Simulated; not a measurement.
**Li_i (6-fold void) in Li6MgBr8 (Fm-3m), charge +1**

Wanted: the geometry of Li_i (6-fold void) at charge +1 in Li6MgBr8 (Fm-3m), and the states that it brings. We take a cell of 60 host atoms with 1 Li put in.

Method: plane-wave PAW DFT, PBEsol; relaxation and single points of a defect supercell at fixed charge in a uniform background.

### 1. The starting structure

The cell holds 61 atoms: 25 Li, 4 Mg and 32 Br. Cell: a = 10.847 Å, b = 10.847 Å, c = 10.847 Å, α = 90.0°, β = 90.0°, γ = 90.0°. It derives from Li6MgBr8 (space group Fm-3m). Nearest the centre at fractional (0.500, 0.500, 0.500): Li61 at 0.00 Å, Br60 at 2.77 Å, Br44 at 2.77 Å, Br52 at 2.77 Å, Br39 at 2.77 Å, Br46 at 2.77 Å, Br56 at 2.77 Å, Li16 at 3.84 Å. The cell carries charge +1.

Known beforehand: the electronic dielectric constant, 3.52, and the static one, 11.03, from a response run on this crystal (DFPT, PBEsol) at that run's own cell.

The cell's shortest repeat is 10.8 Å.

### 2. Geometry, PBEsol

Each atom starts 0.05 Å or so off its site in a random direction: a symmetric start keeps its symmetry, and would miss off-centre moves and Jahn–Teller distortions. Forces are taken at one point at (¼, ¼, ¼). The cell holds 1 electron fewer than the neutral one, with a uniform background that keeps it neutral on the whole.

qp1.relax/input.yaml

```yaml
crystal:
  lattice:
    - [10.84714592, 0.0, 0.0]
    - [0.0, 10.84714592, 0.0]
    - [0.0, 0.0, 10.84714592]
  atoms:
    - { symbol: Li, position: [0.25, 0.0, 0.25] }
    - { symbol: Li, position: [0.25, 0.5, 0.75] }
    - { symbol: Li, position: [0.75, 0.0, 0.75] }
    - { symbol: Li, position: [0.75, 0.5, 0.25] }
    - { symbol: Li, position: [0.0, 0.25, 0.25] }
    - { symbol: Li, position: [0.0, 0.75, 0.75] }
    - { symbol: Li, position: [0.5, 0.25, 0.75] }
    - { symbol: Li, position: [0.5, 0.75, 0.25] }
    - { symbol: Li, position: [0.0, 0.25, 0.75] }
    - { symbol: Li, position: [0.0, 0.75, 0.25] }
    - { symbol: Li, position: [0.5, 0.25, 0.25] }
    - { symbol: Li, position: [0.5, 0.75, 0.75] }
    - { symbol: Li, position: [0.25, 0.0, 0.75] }
    - { symbol: Li, position: [0.25, 0.5, 0.25] }
    - { symbol: Li, position: [0.75, 0.0, 0.25] }
    - { symbol: Li, position: [0.75, 0.5, 0.75] }
    - { symbol: Li, position: [0.25, 0.25, 0.0] }
    - { symbol: Li, position: [0.25, 0.75, 0.5] }
    - { symbol: Li, position: [0.75, 0.25, 0.5] }
    - { symbol: Li, position: [0.75, 0.75, 0.0] }
    - { symbol: Li, position: [0.25, 0.25, 0.5] }
    - { symbol: Li, position: [0.25, 0.75, 0.0] }
    - { symbol: Li, position: [0.75, 0.25, 0.0] }
    - { symbol: Li, position: [0.75, 0.75, 0.5] }
    - { symbol: Mg, position: [0.0, 0.0, 0.0] }
    - { symbol: Mg, position: [0.0, 0.5, 0.5] }
    - { symbol: Mg, position: [0.5, 0.0, 0.5] }
    - { symbol: Mg, position: [0.5, 0.5, 0.0] }
    - { symbol: Br, position: [0.25, 0.25, 0.25] }
    - { symbol: Br, position: [0.25, 0.75, 0.75] }
    - { symbol: Br, position: [0.75, 0.25, 0.75] }
    - { symbol: Br, position: [0.75, 0.75, 0.25] }
    - { symbol: Br, position: [0.25, 0.25, 0.75] }
    - { symbol: Br, position: [0.25, 0.75, 0.25] }
    - { symbol: Br, position: [0.75, 0.25, 0.25] }
    - { symbol: Br, position: [0.75, 0.75, 0.75] }
    - { symbol: Br, position: [0.0, 0.24494824, 0.0] }
    - { symbol: Br, position: [0.0, 0.74494824, 0.5] }
    - { symbol: Br, position: [0.5, 0.24494824, 0.5] }
    - { symbol: Br, position: [0.5, 0.74494824, 0.0] }
    - { symbol: Br, position: [0.25505176, 0.0, 0.5] }
    - { symbol: Br, position: [0.25505176, 0.5, 0.0] }
    - { symbol: Br, position: [0.75505176, 0.0, 0.0] }
    - { symbol: Br, position: [0.75505176, 0.5, 0.5] }
    - { symbol: Br, position: [0.24494824, 0.0, 0.0] }
    - { symbol: Br, position: [0.24494824, 0.5, 0.5] }
    - { symbol: Br, position: [0.74494824, 0.0, 0.5] }
    - { symbol: Br, position: [0.74494824, 0.5, 0.0] }
    - { symbol: Br, position: [0.0, 0.0, 0.75505176] }
    - { symbol: Br, position: [0.0, 0.5, 0.25505176] }
    - { symbol: Br, position: [0.5, 0.0, 0.25505176] }
    - { symbol: Br, position: [0.5, 0.5, 0.75505176] }
    - { symbol: Br, position: [0.0, 0.0, 0.24494824] }
    - { symbol: Br, position: [0.0, 0.5, 0.74494824] }
    - { symbol: Br, position: [0.5, 0.0, 0.74494824] }
    - { symbol: Br, position: [0.5, 0.5, 0.24494824] }
    - { symbol: Br, position: [0.0, 0.25505176, 0.5] }
    - { symbol: Br, position: [0.0, 0.75505176, 0.0] }
    - { symbol: Br, position: [0.5, 0.25505176, 0.0] }
    - { symbol: Br, position: [0.5, 0.75505176, 0.5] }
  supercell: [1, 1, 1]
  defects: [{ interstitial: { symbol: Li, position: [0.5, 0.5, 0.5] } }]
total_charge: 1
basis:
  ecutwfc: 420
  xc_grid: 2
hamiltonian:
  xc: pbesol
kpoints:
  mp_grid: { grid: [1, 1, 1], shift: [0.25, 0.25, 0.25] }
scf:
  occupations: { method: fixed }
  max_iter: 100
output:
  forces: true
  charged_corrections: { epsilon: 3.52, static_epsilon: 11.03 }
relax:
  f_tol: 0.02
  max_steps: 80
  random_displacement: { amplitude: 0.05, seed: 7705 }
checkpoint:
  write: "../qp1.relax.run"
  compress: false
  write_wavefunctions: true
  write_every: 100000
```

Run with:

```console
dft run input.yaml --threads 4 --pin off --max-ram 7536MiB --backend cpu --events-out ev --progress --plain --runs-dir out
```

Numbers of over 12 decimals in the logs are rounded to 6 here.

The log of the run:

```text
[... repeated set-up lines and file paths are left out, and long positions are rounded to six places ...]
Engine: dft, x86_64-unknown-linux-gnu
Pseudopotentials: kind: paw
Pseudopotential: Li, paw, valence charge 3, recommended cutoff 420 eV (normal), Li.paw
Pseudopotential: Mg, paw, valence charge 10, recommended cutoff 420 eV (normal), Mg.paw
Pseudopotential: Br, paw, valence charge 7, recommended cutoff 420 eV (normal), Br.paw
Functional definition: PBEsol
  exchange = pbesol_x
  correlation = pbesol_c
Crystal: 61 atoms, lattice volume = 1276.281 Å³
Basis set: ecut = 420 eV, 24885 PW (Γ), exchange–correlation on 150×150×150 points (8 copies of the dense FFT grid, shifted against one another)
Bands: 230, of which v1, the nominal top of the filled ones, is band 169 counted from 1 (168 counted from 0)
Symmetry: 1 space group operations
k-points: 1
Non-local potential: Li, projectors of the file, l = 0: 3, l = 1: 2, l = 2: 1
Non-local potential: Mg, projectors of the file, l = 0: 3, l = 1: 2, l = 2: 1
Non-local potential: Br, projectors of the file, l = 0: 2, l = 1: 2, l = 2: 2
PAW form: soft (Blöchl's): semilocal exchange-correlation on the pseudo side does not see the compensation charge
PAW frozen core: Mg, regenerated for the run's functional, and the local potential with it (the file was generated under x = pbe(κ = 0.804, μ = 0.219515), c = pbe(β = 0.066725))
PAW frozen core: Br, regenerated for the run's functional, and the local potential with it (the file was generated under x = pbe(κ = 0.804, μ = 0.219515), c = pbe(β = 0.066725))
PAW one-centre angular grid: Li, 110 points (default); XC on 64 Gauss nodes
PAW one-centre angular grid: Mg, 110 points (default); XC on 64 Gauss nodes
PAW one-centre angular grid: Br, 110 points (default); XC on 64 Gauss nodes
Initial density: superposition of atomic densities (neutral atoms scaled as one to the charged cell's electrons: chi_scale 0, normalization atom), corrected by the library's trained network
Initial wavefunctions: pseudopotential atomic-orbital guess
Functional: x = pbesol(κ = 0.804, μ = 0.123457), c = pbesol(β = 0.046)
SCF iter   1: F=—  HF=-100389.075972 eV  |F-HF|=—  |Δ(HF+E_count)|=         —  Δρ=2.45e-3  dr2=1.55e-1  ethr=1.77e-3  ⟨swp⟩=7.0  Hψ=809  notcnv=0  defer=58
preconditioner: auto → Resta (q_TF=auto, 2.186 Å⁻¹)  ε∞=2.9  [insulator: Δε(μ)=4.881 eV  Ē_g=12.105 eV  n_scr=250 (ndim 8)  ℏωp=16.6 eV  f_vac=0.006  ε∞_Penn≈2.9]
SCF iter   2: F=—  HF=-100389.025890 eV  |F-HF|=—  |Δ(HF+E_count)|=   5.01e-2  Δρ=1.18e-3  dr2=2.52e-2  ethr=4.57e-5  ⟨swp⟩=4.0  Hψ=361  notcnv=0  defer=59
SCF iter   3: F=—  HF=-100389.017641 eV  |F-HF|=—  |Δ(HF+E_count)|=   8.25e-3  Δρ=3.29e-4  dr2=1.38e-3  ethr=7.46e-6  ⟨swp⟩=3.0  Hψ=443  notcnv=0  defer=59
SCF iter   4: F=—  HF=-100389.016252 eV  |F-HF|=—  |Δ(HF+E_count)|=   1.39e-3  Δρ=6.22e-5  dr2=5.93e-5  ethr=4.09e-7  ⟨swp⟩=2.0  Hψ=401  notcnv=0  defer=59
iter 5 did not close the SCF: its close was put off for the readings that it lacked (scf_convergence_deferred on its scf_iter line)
SCF iter   5: F=-100389.016281 eV  HF=-100389.016277 eV  |F-HF|=4.64e-6  |Δ(HF+E_count)|=   2.48e-5  Δρ=1.43e-5  dr2=4.85e-6  ethr=1.76e-8  ⟨swp⟩=2.0  Hψ=325  notcnv=0  defer=59
SCF iter   6: F=-100389.016283 eV  HF=-100389.016282 eV  |F-HF|=5.03e-7  |Δ(HF+E_count)|=   5.30e-6  Δρ=3.70e-6  dr2=5.13e-7  ethr=1.43e-9  ⟨swp⟩=2.0  Hψ=667  notcnv=0
SCF 1 converged in 6 iterations: F = -100389.016283 eV  dr2 = 5.13e-7
  greatest PAW one-centre occupation: 1.000 electrons in one spin orbital (limit 2), on the Mg atom at site 25 (counted from 0), in its partial waves of l = 0
relax step   1: F+E_penalty+E_count = -100389.01628265 eV  Δ(F+E_penalty+E_count) = +0.000e0 eV  max|allowed force component| = 6.725e-1 eV/Å  Δτ_max = 0.0000 Å  (6 SCF iters, dr2 threshold 1.00e-5 eV, accepted)
[... the SCF cycles and remarks between the steps are left out from here to the last step ...]
relax step   2: F+E_penalty+E_count = -100389.26844862 eV  Δ(F+E_penalty+E_count) = -2.522e-1 eV  max|allowed force component| = 3.649e-1 eV/Å  Δτ_max = 0.1924 Å  (5 SCF iters, dr2 threshold 2.83e-5 eV, accepted)
relax step   3: F+E_penalty+E_count = -100389.45352837 eV  Δ(F+E_penalty+E_count) = -1.851e-1 eV  max|allowed force component| = 1.650e-2 eV/Å  Δτ_max = 0.1167 Å  (5 SCF iters, dr2 threshold 8.32e-6 eV, accepted)
iter 1 solved again at ethr=5.01e-10 eV; its pass at ethr=3.10e-3 eV (dr2=1.69e-6 eV) is discarded
SCF iter   1: F=—  HF=-100389.453524 eV  |F-HF|=—  |Δ(HF+E_count)|=         —  Δρ=1.05e-5  dr2=1.73e-6  ethr=5.01e-10  ⟨swp⟩=1.0  Hψ=568  notcnv=0  defer=59
SCF iter   2: F=—  HF=-100389.453529 eV  |F-HF|=—  |Δ(HF+E_count)|=   5.24e-6  Δρ=5.50e-6  dr2=7.27e-7  ethr=5.01e-10  ⟨swp⟩=2.0  Hψ=343  notcnv=0  defer=59
SCF iter   3: F=—  HF=-100389.453529 eV  |F-HF|=—  |Δ(HF+E_count)|=   1.48e-7  Δρ=3.07e-6  dr2=2.08e-7  ethr=2.15e-10  ⟨swp⟩=2.0  Hψ=249  notcnv=0  defer=59
SCF iter   4: F=-100389.453529 eV  HF=-100389.453529 eV  |F-HF|=2.01e-9  |Δ(HF+E_count)|=   1.05e-7  Δρ=6.72e-7  dr2=1.17e-8  ethr=2.96e-11  ⟨swp⟩=4.0  Hψ=668  notcnv=0
SCF 4 converged in 4 iterations: F = -100389.453529 eV  dr2 = 1.17e-8
relax step   4: F+E_penalty+E_count = -100389.45352903 eV  Δ(F+E_penalty+E_count) = -6.572e-7 eV  max|allowed force component| = 1.647e-2 eV/Å  Δτ_max = 0.0000 Å  (4 SCF iters, accepted)
NSCF: frozen V_eff on 1 k-points
the band table was solved once a step of the walk had ended and its energy, with any forces and stress, was formed, with the checks that follow a solve (1278 applications of the Hamiltonian). They found nothing against the state; [...]
SCF converged after 4 iterations
Free energy (F): -100389.453529 eV
Harris-Foulkes:  -100389.453529 eV  (|F-HF|=2.01e-9)
Internal energy: -100389.453529 eV  (E = F + TS)
E sigma→0 (E₀):  -100389.453529 eV
Fermi energy:    2.418167 eV
--- Per-component energies (eV) ---
  E_band       = -4039.012407
  E_kinetic    = 5132.067319
  E_local      = -17037.104553  (includes V_loc(G=0)·N_el)
  E_nonlocal   = 1814.768432
  E_hartree    = 5333.249785
  E_xc         = -8766.590057
  E_vxc        = -3838.748572  (∫ρ·V_xc dr)
  E_paw        = -72107.034581  (= ΣΔE_a)
  E_vpaw       = -776.494602  (= ΣTr[D̂ρ^β])
  E_aug_tail   = 0.000390  (compensation charges beyond the density's cutoff)
  E_ewald      = -14761.998364
  E_core_change = 3.188100  (= ΣΔE_core)
  E_smearing   = -0.000000  (= −TS)
  E_closure    = -0.000000  (closes the sum)
  E_deformation_potential = 10.891250  (in the stress; not in F)
  Σ components = -100389.453529   (vs F -100389.453529, Δ=0.00e0)
--- Forces (eV/Å), atoms counted from 1 ---
  atom   1  Li    -0.00310904     0.00850254    -0.00639519
  atom   2  Li     0.00876852     0.00396502    -0.00309224
  [... 1 atom left out ...]
  atom   4  Li     0.00517160     0.00628391     0.00346931
  [... 16 atoms left out ...]
  atom  21  Li     0.00121609     0.00201116     0.00192215
  [... 17 atoms left out ...]
  atom  39  Br     0.00691218     0.01267060     0.00213985
  [... 4 atoms left out ...]
  atom  44  Br    -0.00820238    -0.00805816    -0.00377019
  [... 1 atom left out ...]
  atom  46  Br     0.00178652    -0.00987790     0.00111288
  [... 5 atoms left out ...]
  atom  52  Br     0.00368296    -0.00261789    -0.00720654
  [... 3 atoms left out ...]
  atom  56  Br     0.00343066    -0.00221876     0.00852684
  [... 3 atoms left out ...]
  atom  60  Br    -0.00318530    -0.01647089     0.00441046
  atom  61  Li    -0.00660822     0.01270562    -0.00393076
  max |Σ_I F_I| component: 5.34e-5 eV/Å
--- Charged-cell corrections in eV (Makov–Payne, q = +1.000 e, ε = 11.030) ---
  F (periodic)     = -100389.453529  (uncorrected; the corrections below are reported, never added to it)
  E_corr1          = +0.170740  (monopole, q²α_M/2εL)
  F Makov-Payne    = -100389.282789  (F + E_corr1; no measured alignment; for a localised charge, not one spread in a band: unchecked)
  no potential alignment in this run, which stands beside a crystal: run the host's input off dft write-host-input, and read the two finished runs by dft place-levels (neither reads a slab, a wire or a sheet, whose cell leaves a vacuum)
--- Band table (eV) ---
  k-point 0: bands = ["-71.4186", "-71.4176", "-71.4155", "-71.1587", [... 222 left out ...] "11.1605", "11.1656", "11.2132", "11.2273"]
--- Relaxed structure (4 steps of the walk, 4 accepted, 0 SCFs on fresh bases) ---
  F+E_penalty+E_count = -100389.45352903 eV   max|allowed force component| = 1.647e-2 eV/Å
  atoms:
    - { symbol: Li, position: [0.247954, -0.000544, 0.248712] }
    - { symbol: Li, position: [0.244021, 0.500026, 0.754672] }
    [... 1 atom left out ...]
    - { symbol: Li, position: [0.753760, 0.500162, 0.244894] }
    [... 16 atoms left out ...]
    - { symbol: Li, position: [0.244620, 0.245419, 0.499546] }
    [... 17 atoms left out ...]
    - { symbol: Br, position: [0.499386, 0.250714, 0.499881] }
    [... 4 atoms left out ...]
    - { symbol: Br, position: [0.749136, 0.500691, 0.499975] }
    [... 1 atom left out ...]
    - { symbol: Br, position: [0.250540, 0.500964, 0.499946] }
    [... 5 atoms left out ...]
    - { symbol: Br, position: [0.499242, 0.500532, 0.749259] }
    [... 3 atoms left out ...]
    - { symbol: Br, position: [0.499563, 0.500588, 0.250414] }
    [... 3 atoms left out ...]
    - { symbol: Br, position: [0.499820, 0.750003, 0.499730] }
    - { symbol: Li, position: [0.500412, 0.499219, 0.500145] }
```

Run time: 33 s. Hardware: 4 threads of Intel Xeon 6975P-C (Granite Rapids), shared host; peak memory 1.9 GiB.

Step by step:

```tsv
step	energy less that of the first step (eV)	largest force component (eV/Å)
1	0.0000	0.6725
2	-0.2522	0.3649
3	-0.4372	0.0165
4	-0.4372	0.0165
```

The atoms that moved most (Å, from the sites as typed, ahead of the random displacement, the mean shift of all atoms taken out):

```tsv
atom	dx	dy	dz	length
Li24	0.060	0.055	0.007	0.082
Li2	-0.060	-0.005	0.052	0.079
Li14	-0.055	-0.004	-0.056	0.079
Li12	-0.002	0.053	0.057	0.077
Li11	0.000	-0.056	-0.053	0.077
Li21	-0.053	-0.055	-0.004	0.076
Li8	0.000	0.054	-0.052	0.075
Li18	-0.052	0.054	-0.002	0.075
```

The largest force component ends at 0.0165 eV/Å, within the tolerance of 0.02 eV/Å. The energy fell by 0.44 eV, counted from the randomly displaced start.

Neighbours of Li61 at the end:

```tsv
atom	distance (Å)
Br39	2.696
Br44	2.698
Br52	2.702
Br56	2.709
Br46	2.710
Br60	2.720
Li19	3.890
Li7	3.893
Li16	3.897
Li4	3.901
Li11	3.904
Li21	3.909
Li2	3.919
Li24	3.919
Li12	3.920
Li8	3.921
```

(Continued in part 2 of 2.)

[Logs are printed without paths, hosts, clocks, repeated set-up lines and the standing remarks that a program may print on its own settings, such as how far it seeks lower states.]

[Hosts, paths, dates, database ids (printed as entryN), source tags and the programs' standing remarks are cut or masked in the printed files.]

[A defect's name tells the site on which it was built; relaxed atoms can leave that site.]

[For some hosts the program warned that the k-mesh of the response run may be too coarse for force constants and the static dielectric constant; such warnings are not shown here.]
